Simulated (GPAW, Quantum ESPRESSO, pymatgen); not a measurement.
# Which functional reproduces the cell of Cs2SnI6?, part 2 of 2

A determination of Cs2SnI6 (doi:10.1021/ic401215x, 2013; from the Crystallography Open Database) has the symmetry Fm-3m by its coordinates and, in the standard setting, a = 11.6276 Å, at 293 K. No second independent entry passed a screen for date, conditions and known doubts. An edge of 11.6416 Å at 300 K is reported in pmc:9919842. The calculations give a static lattice, without the thermal and zero-point expansion that the measured cell holds, so a cell somewhat smaller than measured can be the better one. The base settings aren't converged: a higher cutoff moves the PBE volume by -1.5 %. How near does each level of theory come, and at what cost?

Plane-wave DFT relaxations.

So far, conv a (Å): step 2 (PBE, the base run (Quantum ESPRESSO, GBRV 1.5 ultrasoft)) 12.0; step 3 (PBEsol) 11.5; step 4 (vdW-DF-cx) 11.6; step 5 (rVV10) 11.6.

### Step 6. rev-vdW-DF2

Level of this step: DFT, rev-vdW-DF2, plane waves, GBRV 1.5 ultrasoft potentials, scalar-relativistic, no spin, cell and ions relaxed at zero pressure, no thermal or zero-point expansion (Quantum ESPRESSO).

rev-vdW-DF2 pairs the second vdW-DF kernel with a softer exchange; it runs on the PBE potentials.

File pw.in:

```
&control
  calculation = 'vc-relax'
  pseudo_dir = './'
  outdir = './tmp'
  disk_io = 'none'
  tstress = .true.
  tprnfor = .true.
  forc_conv_thr = 3.89e-04
  etot_conv_thr = 1.0e-4
  nstep = 60
/
&system
  ibrav = 0
  nat = 9
  ntyp = 3
  ecutwfc = 40
  ecutrho = 240
  occupations = 'smearing'
  smearing = 'fd'
  degauss = 0.00367
  input_dft = 'vdw-df2-b86r'
/
&electrons
  conv_thr = 4.5e-08
  mixing_beta = 0.4
  electron_maxstep = 120
/
&ions
/
&cell
  press_conv_thr = 0.15
/
ATOMIC_SPECIES
  Cs 132.905 cs_pbe_v1.uspp.F.UPF
  Sn 118.710 sn_pbe_v1.4.uspp.F.UPF
  I 126.904 i_pbe_v1.uspp.F.UPF
CELL_PARAMETERS angstrom
  0.00000000 5.81380000 5.81380000
  5.81380000 0.00000000 5.81380000
  5.81380000 5.81380000 0.00000000
ATOMIC_POSITIONS crystal
  Cs 0.25000000 0.25000000 0.25000000
  Cs 0.75000000 0.75000000 0.75000000
  Sn 0.00000000 0.00000000 0.00000000
  I 0.75464000 0.24536000 0.24536000
  I 0.24536000 0.75464000 0.24536000
  I 0.24536000 0.75464000 0.75464000
  I 0.75464000 0.24536000 0.75464000
  I 0.24536000 0.24536000 0.75464000
  I 0.75464000 0.75464000 0.24536000
K_POINTS automatic
  4 4 4 0 0 0
```

Launch:

```bash
$ OMP_NUM_THREADS=1 mpirun -n 4 pw.x -nk 4 -in pw.in > pw.x.log
```

Log:

```text
[banner, memory and clock lines left out]
Program PWSCF v.7.5 starts

          URL

     IMPORTANT: XC functional enforced from input :
     Exchange-correlation= VDW-DF2-B86R
                           (   1   4  26   0   2   0   0)
     Any further DFT definition will be discarded
     Please, verify this is what you really want

     Message from routine setup:
     using ibrav=0 with symmetry is DISCOURAGED, use correct ibrav instead

[...]
0.00000000   0.00000000  -0.00000017            0.00        0.00       -0.02

     Message from routine punch:
     Nothing written, as per user request (disk_io='none')

     [... timings left out ...]
Note: The following floating-point exceptions are signalling: IEEE_UNDERFLOW_FLAG
Note: The following floating-point exceptions are signalling: IEEE_UNDERFLOW_FLAG
Note: The following floating-point exceptions are signalling: IEEE_UNDERFLOW_FLAG
Note: The following floating-point exceptions are signalling: IEEE_UNDERFLOW_FLAG
[key lines of the parts left out:]
!    total energy              =    -679.39889381 Ry
the Fermi energy is     3.3687 ev
convergence has been achieved in  11 iterations
```

The job ended after 9.1 min (4 MPI ranks of Arm Neoverse V1, shared host; peak memory 2.1 GiB).

Conventional cell: a = 11.6496 Å (+0.19 %); volume 43.917 Å³ an atom.

rev-vdW-DF2: volume error +0.6 %, against +10.4 % for PBE; the edges move by 3.06 % at most.

### Step 7. PBE (GPAW)

PBE is run once more in GPAW, as an independent check.

An ASE script drives it: GPAW 26.7.0, plane waves to 700 eV, k-mesh 4×4×4, Fermi–Dirac 0.05 eV, symmetry fixed, BFGS on atoms and cell to 0.01 eV/Å.

Launch:

```bash
$ OMP_NUM_THREADS=1 mpirun -n 4 gpaw python run.py > run.log
```

Log:

```text
Step     Time          Energy          fmax
BFGS:    0 --:--:--      -22.898860        0.433666
BFGS:    1 --:--:--      -22.913293        0.405017
BFGS:    2 --:--:--      -22.978786        0.176045
[...]
BFGS:    8 --:--:--      -23.058113        0.052983
BFGS:    9 --:--:--      -23.059495        0.008857
converged: True
cell: [ 8.52478  8.52478  8.52478 60.      60.      60.     ]
pressure (GPa): -0.029
```

Conventional cell: a = 12.0559 Å (+3.68 %); volume 48.673 Å³ an atom.

PBE (GPAW): volume error +11.5 %, against +10.4 % for PBE; the edges move by 0.32 % at most; the base run's own cutoff isn't converged, which accounts for part at most of it.

### Step 8. PBE-D3(BJ)

A dispersion term is added to PBE, to see how much it pulls the cell in.

pw.in: that of step 6 with these lines changed.

```diff
@@ -20,3 +20,5 @@
   degauss = 0.00367
-  input_dft = 'vdw-df2-b86r'
+  vdw_corr = 'dft-d3'
+  dftd3_version = 4
+  dftd3_threebody = .false.
 /
```

Launch:

```bash
$ OMP_NUM_THREADS=1 mpirun -n 4 pw.x -nk 4 -in pw.in > pw.x.log
```

Log:

```text
[banner, memory and clock lines left out]
Program PWSCF v.7.5 starts

          URL

     Message from routine setup:
     using ibrav=0 with symmetry is DISCOURAGED, use correct ibrav instead

     G-vector sticks info

     bravais-lattice index     =            0
     lattice parameter (alat)  =      15.5372  a.u.
     unit-cell volume          =    2652.2036 (a.u.)^3
     number of atoms/cell      =            9
[...]
0.00000000  -0.00000000  -0.00000026            0.00       -0.00       -0.04

     Message from routine punch:
     Nothing written, as per user request (disk_io='none')

     [... timings left out ...]
Note: The following floating-point exceptions are signalling: IEEE_UNDERFLOW_FLAG
Note: The following floating-point exceptions are signalling: IEEE_UNDERFLOW_FLAG
Note: The following floating-point exceptions are signalling: IEEE_UNDERFLOW_FLAG
Note: The following floating-point exceptions are signalling: IEEE_UNDERFLOW_FLAG
[key lines of the parts left out:]
!    total energy              =    -680.06328207 Ry
the Fermi energy is     3.5384 ev
convergence has been achieved in  11 iterations
```

Wall time 6.1 min (4 MPI ranks); peak memory 1.4 GiB.

Conventional cell: a = 11.6261 Å (-0.01 %); volume 43.652 Å³ an atom.

PBE-D3(BJ): volume error 0.0 %, against +10.4 % for PBE; the edges move by 3.26 % at most.

### Step 9. All runs together

| run | Δa (%) | ΔV (%) | largest atom shift from the start (Å) | wall time |
| --- | --- | --- | --- | --- |
| PBE | +3.35 | +10.4 | 0.037 | 7.4 min |
| PBEsol | -0.80 | -2.4 | 0.043 | 6.1 min |
| vdW-DF-cx | -0.54 | -1.6 | 0.048 | 9.1 min |
| rVV10 | -0.09 | -0.3 | 0.084 | 9.2 min |
| rev-vdW-DF2 | +0.19 | +0.6 | 0.046 | 9.1 min |
| PBE (GPAW) | +3.68 | +11.5 | 0.046 | – |
| PBE-D3(BJ) | -0.01 | 0.0 | 0.044 | 6.1 min |

Shifts are changes of fractional coordinates times the final cell. Quantum ESPRESSO times are on 4 MPI ranks of Arm Neoverse V1, shared host.

### Step 10. Outcome

* measured volume: 43.668 Å³ an atom
* range over the levels shown, base settings: -2.4 to +10.4 %
* a, PBE-D3(BJ): 11.6261 Å (measured 11.6276 Å)

What this shows: Among the levels shown here at base settings, second runs of a level in another program or with other potentials apart, nearest the measured volume is PBE-D3(BJ) (0.0 %) and furthest PBE (+10.4 %). Thermal and zero-point motion add to the measured volume, from a few tenths of a percent in stiff or open networks to a few percent in soft salts, soft metals and crystals of the lightest elements, and a static lattice lacks it, so the fair target lies somewhat below the measured value, by an amount that wasn't calculated. The order among levels that lie close together is therefore not settled, and convergence was looked at for the base level at most. Dispersion changes the volume by -10.4 points in PBE-D3(BJ). PBE (GPAW) lands +1.1 points from the PBE run in Quantum ESPRESSO; the base run's own cutoff isn't converged, which accounts for part at most of it. A further PBE run with a higher cutoff moved an edge by 0.51 % and the volume by -1.5 %, so the base settings aren't converged to better than that, and agreement or rank within it isn't safe. No run shown here has spin-orbit coupling, which can matter for elements this heavy. Among the Quantum ESPRESSO levels shown, wall times run from 6.1 min (PBE-D3(BJ)) to 9.2 min (rVV10); they depend on the number of relaxation steps and on a shared host as well as on the functional. The series held 12 more runs that this account leaves out, of which 2 used unsound settings on purpose and 1 other didn't finish. Further levels at base settings are among them, so «nearest», «furthest» and the ranges hold for the levels shown alone.

[Logs are printed without paths, hosts, clocks, repeated set-up lines and the standing remarks that a program may print on its own settings, such as how far it seeks lower states.]

[Hosts, paths, dates, database ids (printed as entryN), source tags and the programs' standing remarks are cut or masked in the printed files.]

[Quantum ESPRESSO's closing line is left out.]
